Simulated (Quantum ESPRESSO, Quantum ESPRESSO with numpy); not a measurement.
## What limits the mobility in TiO2 (Anatase)

Aim: how strongly do carriers in TiO2 (Anatase) couple to the lattice, and what mobility can be expected? The cell was relaxed beforehand at this level; its volume lies 0.3 % under that of the starting entry.

Program: Quantum ESPRESSO 7.5. Level of theory: DFT PBEsol, scalar-relativistic, plane waves, GBRV ultrasoft pseudopotentials. Results are calculated unless marked as measured.

## (1) Set-up

It takes space group I4_1/amd (No. 141, tetragonal). The conventional cell has a = 3.772 Å, b = 3.772 Å, c = 9.551 Å, α = 90.00°, β = 90.00°, γ = 90.00°. Nearest to Ti lie 6 O at 1.93 to 1.98 Å. Nearest to O lie 3 Ti at 1.93 to 1.98 Å. Farther neighbours and most contacts between anions are not listed.

## (2) Ground state

The self-consistent density of the unstrained cell, on which its band runs build.

The input, scf.in:

```
&CONTROL
  calculation = 'scf'
  prefix      = 'x'
  outdir      = './tmp'
  pseudo_dir  = './pseudo'
  tprnfor     = .true.
  tstress     = .true.
/
&SYSTEM
  ibrav       = 0
  nat         = 6
  ntyp        = 2
  ecutwfc     = 45.0
  ecutrho     = 270.0
  occupations = 'fixed'
  nbnd        = 26
/
&ELECTRONS
  conv_thr         = 1.0d-12
  mixing_beta      = 0.7
  electron_maxstep = 100
/
ATOMIC_SPECIES
 Ti     47.8670  Ti.upf
 O      15.9990  O.upf
CELL_PARAMETERS angstrom
    -1.886149862    1.886149862    4.775344986
     1.886149862   -1.886149862    4.775344986
     1.886149862    1.886149862   -4.775344986
ATOMIC_POSITIONS crystal
 Ti     0.000000000   0.000000000   0.000000000
 Ti     0.750000000   0.250000000   0.500000000
 O      0.207620695   0.207620695   0.000000000
 O      0.957620695   0.457620695   0.500000000
 O      0.542379305   0.042379305   0.500000000
 O      0.792379305   0.792379305   0.000000000
K_POINTS automatic
 8 8 8 0 0 0
```

The run is started by

```bash
> OMP_NUM_THREADS=1 mpirun -n 4 pw.x -nk 4 -in scf.in > scf.out
```

Output:

```text
Program PWSCF v.7.5

     This program is part of the open-source Quantum ESPRESSO suite
     for quantum simulation of materials; please cite
         "P. Giannozzi et al., J. Phys.:Condens. Matter 21 395502 (2009);
         "P. Giannozzi et al., J. Phys.:Condens. Matter 29 465901 (2017);
         "P. Giannozzi et al., J. Chem. Phys. 152 154105 (2020);
     in publications or presentations arising from this work. More details at

     Message from routine setup:
[...]
Computing stress (Cartesian axis) and pressure

     negative rho (up, down):  2.157E-03 0.000E+00
          total   stress  (Ry/bohr**3)                   (kbar)     P=        0.03
   0.00000043  -0.00000000  -0.00000000            0.06       -0.00       -0.00
   0.00000000   0.00000043   0.00000000            0.00        0.06        0.00
  -0.00000000  -0.00000000  -0.00000028           -0.00       -0.00       -0.04

     Writing all to output data dir ./tmp/x.save/ :
     XML data file, charge density, pseudopotentials, collected wavefunctions

   JOB DONE.
[key lines of the parts left out:]
!    total energy              =    -367.99656345 Ry
convergence has been achieved in  19 iterations
```

Run time: 70 s. Hardware: 4 MPI ranks of Arm Neoverse V1, shared host; peak memory 0.11 GiB; 4.7 min of CPU time.

This step gave:

- free energy: -5006.8483 eV
- energy per atom: -834.4747 eV
- volume per atom: 11.33 Å³
- pressure: 0.002667 GPa
- gap on the ground-state mesh: 2.144 eV

At this level the gap is 2.14 eV on the k-mesh of the self-consistent run, which can miss the band edges.

## (3) Curvature at the band edges

Central differences along 13 directions give the curvature at each extremum. Two step lengths are used, which the caption names.

The input, bands.in:

```
&CONTROL
  verbosity = 'high'
  calculation = 'bands'
  prefix      = 'x'
  outdir      = './tmp'
  pseudo_dir  = './pseudo'
/
&SYSTEM
  nbnd = 36
  ibrav       = 0
  nat         = 6
  ntyp        = 2
  ecutwfc     = 45.0
  ecutrho     = 270.0
  occupations = 'fixed'
/
&ELECTRONS
  diago_full_acc = .true.
  diago_thr_init = 1.0d-9
  conv_thr         = 1.0d-12
  mixing_beta      = 0.7
  electron_maxstep = 100
/
ATOMIC_SPECIES
 Ti     47.8670  Ti.upf
 O      15.9990  O.upf
CELL_PARAMETERS angstrom
    -1.886149862    1.886149862    4.775344986
     1.886149862   -1.886149862    4.775344986
     1.886149862    1.886149862   -4.775344986
ATOMIC_POSITIONS crystal
 Ti     0.000000000   0.000000000   0.000000000
 Ti     0.750000000   0.250000000   0.500000000
 O      0.207620695   0.207620695   0.000000000
 O      0.957620695   0.457620695   0.500000000
 O      0.542379305   0.042379305   0.500000000
 O      0.792379305   0.792379305   0.000000000
K_POINTS crystal
 159
   0.000000000  0.000000000  0.000000000 1
  -0.002401521  0.002401521  0.002401521 1
   0.002401521 -0.002401521  0.002401521 1
   0.006080158  0.006080158 -0.006080158 1
   0.000000000  0.000000000  0.003396263 1
  -0.003396263  0.003396263  0.000000000 1
   0.002601190  0.005997453 -0.002601190 1
  -0.005997453 -0.002601190  0.005997453 1
      [... 151 more points cut here ...]
```

The run is started by

```bash
> OMP_NUM_THREADS=1 mpirun -n 4 pw.x -nk 4 -in bands.in > bands.out
```

Output:

```text
[banner, memory and clock lines left out]
Program PWSCF v.7.5

     Atomic positions and unit cell read from directory:
     ./tmp/x.save/

     Message from routine setup:
     using ibrav=0 with symmetry is DISCOURAGED, use correct ibrav instead

     G-vector sticks info

     bravais-lattice index     =            0
     lattice parameter (alat)  =      10.3365  a.u.
     unit-cell volume          =     458.5785 (a.u.)^3
     number of atoms/cell      =            6
     number of atomic types    =            2
     number of electrons       =        48.00
[...]
12.6944  13.5840  14.7291  19.1218

          k = 0.0000 0.0070 0.0000 (  2343 PWs)   bands (ev):

[...]
12.6944  13.5840  14.7291  19.1218

          k =-0.0000-0.0000 0.0070 (  2343 PWs)   bands (ev):

[...]
12.6935  13.5842  14.7286  19.1204

     [... levels at further points cut ...]
          k =-1.4098-1.4902-0.6129 (  2334 PWs)   bands (ev):

[...]
5.1323   5.1403   5.8851   5.9096   5.9635   5.9717   7.1007   7.1038
     9.6966   9.7758  11.0412  11.0420  11.5182  11.5183  12.3285  12.4054
    13.1156  13.2771  16.4189  16.8846

     XML data file, pseudopotentials, collected wavefunctions
```

It took 57 s on 4 MPI ranks; peak memory 0.08 GiB; 3.8 min of CPU time.

This step gave:

- gap: 2.101 eV
- least direct gap at the extrema: 2.580 eV

Principal masses from central differences at 0.008 and 0.03 1/Å; none where several bands meet, where no mass tensor could be fitted or where the gap at the point is too small for a parabola; 0.04 and 0.08 1/Å away from Γ, extrapolated to zero step, since the plane-wave count jumps with k. Band extrema:

| band | point | k1 | k2 | k3 | valleys in the zone | degeneracy | E - E_VBM (eV) | direct gap there (eV) | m1 (m_e) | m2 (m_e) | m3 (m_e) | DOS mass of one valley (m_e) | conductivity mass (m_e) | non-parabolicity (1/eV) |
| --- | --- | --- | --- | --- | --- | --- | --- | --- | --- | --- | --- | --- | --- | --- |
| conduction | Γ | 0 | 0 | 0 | 1 | 1 | 2.101 | 2.58 | 0.394 | 0.394 | 3.86 | 0.843 | 0.563 | - |
| valence | Γ-X 0.87 | 0 | 0 | 0.4362 | 4 | 1 | 0 | 3.233 | 0.899 | 1.71 | 2.24 | 1.51 | 1.4 | - |
| valence | M | 0.5 | 0.5 | -0.5 | 1 | 2 | -0.1185 | 2.581 | - | - | - | - | - | - |

The refined gap is 2.101 eV, 43 meV under the value on the ground-state mesh, which misses an extremum.

## (4) Linear response at Γ

The response to fields and displacements at Γ gives ε∞, the Born charges and the optical modes.

The input, ph.in:

```
phonons
&INPUTPH
  prefix = 'x'
  outdir = './tmp'
  fildyn = 'g.dyn'
  tr2_ph = 1.0d-16
  epsil  = .true.
/
0.000000000 0.000000000 0.000000000
```

scf.in is that of step 2.

The run is started by

```bash
> OMP_NUM_THREADS=1 mpirun -n 4 ph.x -nk 4 -in ph.in > ph.out
```

Output:

```text
[banner, memory and clock lines left out]
Program PHONON v.7.5

     ./tmp/x.save/

     IMPORTANT: XC functional enforced from input :
     Exchange-correlation= PBESOL
                           (   1   4  10   8   0   0   0)
     Any further DFT definition will be discarded
     Please, verify this is what you really want

     G-vector sticks info

     Check: negative core charge=   -0.000006

     negative rho (up, down):  2.157E-03 0.000E+00
     Reading collected, re-writing distributed wavefunctions in ./tmp/

     Number and degeneracy of irreps per q-point
[...]
freq (   4-   5) =        133.7  [cm-1]   --> E_g  X_5  M_5   R
     freq (   6-   7) =        169.3  [cm-1]   --> E_g  X_5  M_5   R
     freq (   8-   9) =        228.1  [cm-1]   --> E_u  X_5' M_5'  I
     freq (  10-  10) =        328.7  [cm-1]   --> A_2u X_4' M_4'  I
     freq (  11-  11) =        373.5  [cm-1]   --> B_1g X_2  M_2   R
     freq (  12-  13) =        419.2  [cm-1]   --> E_u  X_5' M_5'  I
     freq (  14-  14) =        490.7  [cm-1]   --> B_1g X_2  M_2   R
     freq (  15-  15) =        512.6  [cm-1]   --> A_1g X_1  M_1   R
     freq (  16-  16) =        537.5  [cm-1]   --> B_2u X_3' M_3'
     freq (  17-  18) =        619.5  [cm-1]   --> E_g  X_5  M_5   R
```

It took 44 min on 4 MPI ranks; peak memory 0.2 GiB.

ε∞:

```
6.85 0.00 0.00
0.00 6.85 0.00
0.00 0.00 6.28
```

Born charge (rows field, columns displacement), before the sum rule (e), principal values of the symmetric part by kind of site:

| atom | atoms with these values | low | middle | high | mean |
| --- | --- | --- | --- | --- | --- |
| Ti1 | 2 | 5.73 | 6.55 | 6.55 | 6.28 |
| O3 | 4 | -5.44 | -2.87 | -1.12 | -3.14 |

In full for Ti1:

```
6.55 0.00 0.00
0.00 6.55 0.00
0.00 0.00 5.73
```

Normalised displacements of the dynamical-matrix file; no sum rule. The modes at Γ (shares of kinetic energy by element, %) (negative means imaginary):

| mode | frequency (cm⁻¹) | symmetry | Ti % | O % |
| --- | --- | --- | --- | --- |
| 1 | -10.4 | E_u X_5' M_5' I | 60 | 40 |
| 2 | -10.4 | E_u X_5' M_5' I | 60 | 40 |
| 3 | -10.1 | A_2u X_4' M_4' I | 60 | 40 |
| 4 | 133.7 | E_g X_5 M_5 R | 99 | 1 |
| 5 | 133.7 | E_g X_5 M_5 R | 99 | 1 |
| 6 | 169.3 | E_g X_5 M_5 R | 0 | 100 |
| 7 | 169.3 | E_g X_5 M_5 R | 0 | 100 |
| 8 | 228.1 | E_u X_5' M_5' I | 37 | 63 |
| 9 | 228.1 | E_u X_5' M_5' I | 37 | 63 |
| 10 | 328.7 | A_2u X_4' M_4' I | 40 | 60 |
| 11 | 373.5 | B_1g X_2 M_2 R | 100 | 0 |
| 12 | 419.2 | E_u X_5' M_5' I | 2 | 98 |
| 13 | 419.2 | E_u X_5' M_5' I | 2 | 98 |
| 14 | 490.7 | B_1g X_2 M_2 R | 0 | 100 |
| 15 | 512.6 | A_1g X_1 M_1 R | 0 | 100 |
| 16 | 537.5 | B_2u X_3' M_3' | 0 | 100 |
| 17 | 619.5 | E_g X_5 M_5 R | 0 | 100 |
| 18 | 619.5 | E_g X_5 M_5 R | 0 | 100 |

Displacements in mode 4 (133.7 cm⁻¹), the largest set to 1:
```
Ti1 -0.05 -1.00  0.00
Ti2  0.05  1.00  0.00
O3  -0.01  0.08  0.00
O4   0.00  0.12  0.00
O5   0.01 -0.08  0.00
O6   0.00 -0.12  0.00
```

Displacements in mode 16 (537.5 cm⁻¹), the largest set to 1:
```
Ti1  0.00  0.00  0.00
Ti2  0.00  0.00  0.00
O3   0.00  0.00 -1.00
O4   0.00  0.00  1.00
O5   0.00  0.00 -1.00
O6   0.00  0.00  1.00
```

The three lowest modes stand at up to 10 cm⁻¹ in size, where pure translations would give zero.

## (5) dynmat.x

The dynamical matrix is diagonalised with the sum rule, and the modes' dipoles give the ionic part of the static constant.

The input, dynmat.in:

```
&INPUT
  fildyn = 'g.dyn'
  asr    = 'simple'
  fileig = 'dynmat.eig'
  lperm  = .true.
/
```

The run is started by

```bash
> dynmat.x -in dynmat.in > dynmat.out
```

Output:

```text
[banner, memory and clock lines left out]
Program DYNMAT v.7.5

     Reading Dynamical Matrix from file g.dyn
     ...Force constants read
     ...epsilon and Z* read
     A direction for q was not specified:TO-LO splitting will be absent

     Polarizability (A^3 units)
     multiply by 0.346447 for Clausius-Mossotti correction
        31.640018    0.000000    0.000000
         0.000000   31.640018    0.000000
         0.000000    0.000000   28.530804

     IR activities are in (D/A)^2/amu units

# mode   [cm-1]    [THz]      IR
    1      0.00    0.0000    0.0000
[...]
( -0.021657   0.000000    -0.015264   0.000000     0.000000  -0.000000   )
[...]
freq (    7) =       5.076118 [THz] =     169.321056 [cm-1]
[...]
freq (    8) =       6.841767 [THz] =     228.216785 [cm-1]
[...]
freq (   17) =      18.571533 [THz] =     619.479673 [cm-1]
[...]
freq (   18) =      18.571533 [THz] =     619.479673 [cm-1]
[...]
( -0.023571   0.000000     0.677442   0.000000     0.000000   0.000000   )
 ( -0.179097   0.000000     0.089159   0.000000     0.000000   0.000000   )
 **************************************************************************
```

The job ended after 0.47 s (1 thread; peak memory 0.19 GiB).

Unit eigenvectors of the mass-weighted matrix after the sum rule; no LO-TO term. The modes at Γ (shares of kinetic energy by element, %):

| mode | frequency (cm⁻¹) | symmetry | Ti % | O % |
| --- | --- | --- | --- | --- |
| 1 | 0.0 | E_u X_5' M_5' I | 60 | 40 |
| 2 | 0.0 | E_u X_5' M_5' I | 60 | 40 |
| 3 | 0.0 | A_2u X_4' M_4' I | 60 | 40 |
| 4 | 134.4 | E_g X_5 M_5 R | 99 | 1 |
| 5 | 134.4 | E_g X_5 M_5 R | 99 | 1 |
| 6 | 169.3 | E_g X_5 M_5 R | 0 | 100 |
| 7 | 169.3 | E_g X_5 M_5 R | 0 | 100 |
| 8 | 228.2 | E_u X_5' M_5' I | 38 | 62 |
| 9 | 228.2 | E_u X_5' M_5' I | 38 | 62 |
| 10 | 328.8 | A_2u X_4' M_4' I | 40 | 60 |
| 11 | 373.7 | B_1g X_2 M_2 R | 100 | 0 |
| 12 | 419.2 | E_u X_5' M_5' I | 2 | 98 |
| 13 | 419.2 | E_u X_5' M_5' I | 2 | 98 |
| 14 | 490.8 | B_1g X_2 M_2 R | 0 | 100 |
| 15 | 512.6 | A_1g X_1 M_1 R | 0 | 100 |
| 16 | 537.5 | B_2u X_3' M_3' | 0 | 100 |
| 17 | 619.5 | E_g X_5 M_5 R | 0 | 100 |
| 18 | 619.5 | E_g X_5 M_5 R | 0 | 100 |

Each mode apart, no LO-TO term. Infrared lines, with heights relative to the strongest:

| position (cm⁻¹) | lines merged | label | IR intensity, relative |
| --- | --- | --- | --- |
| 134 | 2 | E_g X_5 M_5 R | 0.0 |
| 169 | 2 | E_g X_5 M_5 R | 0.0 |
| 228 | 2 | E_u X_5' M_5' I | 100 |
| 329 | 1 | A_2u X_4' M_4' I | 54 |
| 374 | 1 | B_1g X_2 M_2 R | 0.0 |
| 419 | 2 | E_u X_5' M_5' I | 78 |
| 491 | 1 | B_1g X_2 M_2 R | 0.0 |
| 513 | 1 | A_1g X_1 M_1 R | 0.0 |
| 538 | 1 | B_2u X_3' M_3' | 0.0 |
| 619 | 2 | E_g X_5 M_5 R | 0.0 |

ε₀ (ions relaxed, fixed cell):

```
61.23  0.00  0.00
 0.00 61.23  0.00
 0.00  0.00 29.26
```

The highest mode in this list at Γ, 619.5 cm⁻¹, is mostly motion of O (100 % of the kinetic energy). The infrared spectrum is led by the line at 228 cm⁻¹ (E_u X_5' M_5' I), followed by 419 (E_u X_5' M_5' I) and 329 (A_2u X_4' M_4' I).

## (6) Zone-centre modes with the field of longitudinal waves

The input, dynmat.in:

```
&INPUT
  fildyn = 'g.dyn'
  asr    = 'simple'
  fileig = 'dynmat.eig'
  q(1)   = 1.0
  q(2)   = 0.0
  q(3)   = 0.0
/
```

The run is started by

```bash
> dynmat.x -in dynmat.in > dynmat.out
```

Output:

```text
[banner, memory and clock lines left out]
Program DYNMAT v.7.5

     Reading Dynamical Matrix from file g.dyn
     ...Force constants read
     ...epsilon and Z* read

     Polarizability (A^3 units)
     multiply by 0.346447 for Clausius-Mossotti correction
        31.640018    0.000000    0.000000
         0.000000   31.640018    0.000000
         0.000000    0.000000   28.530804

     IR activities are in (D/A)^2/amu units

# mode   [cm-1]    [THz]      IR
    1     -0.00   -0.0000    0.0000
    2      0.00    0.0000    0.0000
    3      0.00    0.0000    0.0000
[...]
( -0.020112   0.000000    -0.053343   0.000000     0.000000   0.000000   )
[...]
freq (    6) =       5.076118 [THz] =     169.321056 [cm-1]
[...]
freq (    7) =       5.076118 [THz] =     169.321056 [cm-1]
[...]
freq (   17) =      18.571533 [THz] =     619.479673 [cm-1]
[...]
freq (   18) =      25.257685 [THz] =     842.505679 [cm-1]
[...]
( -0.057822   0.000000    -0.000000   0.000000     0.000000   0.000000   )
 ( -0.662355   0.000000     0.000000   0.000000    -0.000000   0.000000   )
 **************************************************************************
```

Wall time 0.46 s (1 thread); peak memory 0.19 GiB.

## (7) Zone-centre modes with the field of longitudinal waves

The input, dynmat.in:

```
&INPUT
  fildyn = 'g.dyn'
  asr    = 'simple'
  fileig = 'dynmat.eig'
  q(1)   = 0.0
  q(2)   = 0.0
  q(3)   = 1.0
/
```

The run is started by

```bash
> dynmat.x -in dynmat.in > dynmat.out
```

Output:

```text
[banner, memory and clock lines left out]
Program DYNMAT v.7.5

     Reading Dynamical Matrix from file g.dyn
     ...Force constants read
     ...epsilon and Z* read

     Polarizability (A^3 units)
     multiply by 0.346447 for Clausius-Mossotti correction
        31.640018    0.000000    0.000000
         0.000000   31.640018    0.000000
         0.000000    0.000000   28.530804

     IR activities are in (D/A)^2/amu units

# mode   [cm-1]    [THz]      IR
    1      0.00    0.0000    0.0000
    2      0.00    0.0000    0.0000
    3      0.00    0.0000    0.0000
[...]
(  0.057260   0.000000    -0.041149   0.000000    -0.000000   0.000000   )
[...]
freq (    6) =       5.076118 [THz] =     169.321056 [cm-1]
[...]
freq (    7) =       5.076118 [THz] =     169.321056 [cm-1]
[...]
freq (   17) =      18.571533 [THz] =     619.479673 [cm-1]
[...]
freq (   18) =      21.283319 [THz] =     709.935094 [cm-1]
[...]
(  0.000000   0.000000     0.000000   0.000000     0.452044   0.000000   )
 (  0.000000   0.000000     0.000000   0.000000     0.452044   0.000000   )
 **************************************************************************
```

Elapsed: 0.46 s, on 1 thread; peak memory 0.19 GiB.

## (8) Models fed with these numbers

The masses and dielectric data now enter closed formulas: Feynman's polaron for polar coupling.

This step: DFT PBEsol, scalar-relativistic, plane waves, GBRV ultrasoft pseudopotentials (Quantum ESPRESSO with numpy post-processing).

This step gave:

```
electron hydrogenic level          : 2.99 meV, effective-mass donor or acceptor, conductivity mass and static constant
electron bohr radius               : 47.6 Å
hole hydrogenic level              : 7.44 meV, effective-mass donor or acceptor, conductivity mass and static constant
hole bohr radius                   : 19.1 Å
Fröhlich estimate of the gap shift : -318 meV, zero-point, weak-coupling estimate
Wannier exciton binding            : 123, 2.13 meV, with eps_inf and with eps_static
```

Isotropic Froehlich model, one effective LO mode; binding, v, w, mass and radius near 0 K, while the mobility takes v and w at 300 K. Polarons, by row:

| carrier | Froehlich alpha | alpha hw (meV) | Feynman binding energy (meV) | v | w | model mass v²/w² (band masses) | radius (Å) | Hellwarth mobility at 300 K (cm²/Vs) |
| --- | --- | --- | --- | --- | --- | --- | --- | --- |
| electron | 1.43 | 136 | 139 | 3.12 | 2.75 | 1.28 | 14.5 | 73.7 |
| hole | 1.92 | 182 | 188 | 3.19 | 2.68 | 1.41 | 9.28 | 19.7 |

Polar modes alone. The electron mobility, Hellwarth polaron by temperature:

| temperature (K) | electron mobility, Hellwarth polaron (cm²/Vs) |
| --- | --- |
| 100 | 43700 |
| 150 | 1610 |
| 200 | 332 |
| 300 | 73.7 |
| 400 | 36.1 |
| 500 | 23.9 |
| 700 | 15 |

Polar modes alone. The hole mobility, Hellwarth polaron by temperature:

| temperature (K) | hole mobility, Hellwarth polaron (cm²/Vs) |
| --- | --- |
| 100 | 11800 |
| 150 | 433 |
| 200 | 88.9 |
| 300 | 19.7 |
| 400 | 9.65 |
| 500 | 6.39 |
| 700 | 4.05 |

Formulas: α = (e²/4πε₀ħ)(1/ε∞ − 1/ε₀)√(m/2ħω) with the density-of-states mass of one valley; Feynman's variational v and w at temperature (Ōsaka), with Hellwarth's mobility on the conductivity mass; acoustic rate ∝ D² kT g(E)/C; Brooks–Herring impurities; elastic rates added at each energy, and the polar term solved with its in-scattering on Rode's ladder of energies E ± ħω; hydrogenic level 13.6 eV · m/ε₀² on the conductivity mass.

The models took:

| Property | Result |
| --- | --- |
| masses from | DFT PBEsol, scalar-relativistic, plane waves, GBRV ultrasoft pseudopotentials  |
| coupling from | DFT PBEsol, scalar-relativistic, plane waves, GBRV ultrasoft pseudopotentials  |
| ε∞ | 6.659  |
| ε static | 50.57  |
| LO energy | 94.85 meV, effective (Hellwarth-Biaggio B) |
| electron DOS mass | 0.843 m_e, one valley and band |
| electron conductivity mass | 0.563 m_e |
| electron valleys or bands | 1  |
| hole DOS mass | 1.51 m_e, one valley and band |
| hole conductivity mass | 1.4 m_e |
| hole valleys or bands | 4  |

## (9) Outcome

```json
{
  "electron polaron": "α = 1.43, binding 139 meV, Hellwarth mobility (polar modes) 73.7 cm²/Vs at 300 K",
  "hole polaron": "α = 1.92, binding 188 meV, Hellwarth mobility (polar modes) 19.7 cm²/Vs at 300 K",
  "electron hydrogenic level": "2.99 meV, effective-mass donor or acceptor, conductivity mass and static constant",
  "electron bohr radius": "47.6 Å",
  "hole hydrogenic level": "7.44 meV, effective-mass donor or acceptor, conductivity mass and static constant",
  "hole bohr radius": "19.1 Å",
  "Fröhlich estimate of the gap shift": "-318 meV, zero-point, weak-coupling estimate",
  "Wannier exciton binding": "123, 2.13 meV, with eps_inf and with eps_static"
}
```

**Reading.** Both carriers couple with intermediate strength, and form large polarons of raised mass. No relaxation-time mobility is given for the electron: no elastic constants were obtained for the acoustic part. No relaxation-time mobility is given for the hole: no elastic constants were obtained for the acoustic part. The continuum model cannot tell whether a carrier traps itself on a few atoms, as holes do in many halides and oxides. The masses differ strongly by direction, which one averaged mobility hides. These are closed-form models on parabolic, isotropic bands, good for trends. They leave out intervalley, optical deformation and piezoelectric scattering, so where polar coupling is weak the mobilities can be several times too high, for holes up to ten times. Semilocal functionals usually give gaps that are too small, and light masses that are too light along with them.

[Launcher and loader lines and one remark on files are left out of these logs.]

[Logs are printed without paths, hosts, clocks, repeated set-up lines and the standing remarks that a program may print on its own settings, such as how far it seeks lower states.]

[Hosts, paths, dates, database ids (printed as entryN), source tags and the programs' standing remarks are cut or masked in the printed files.]
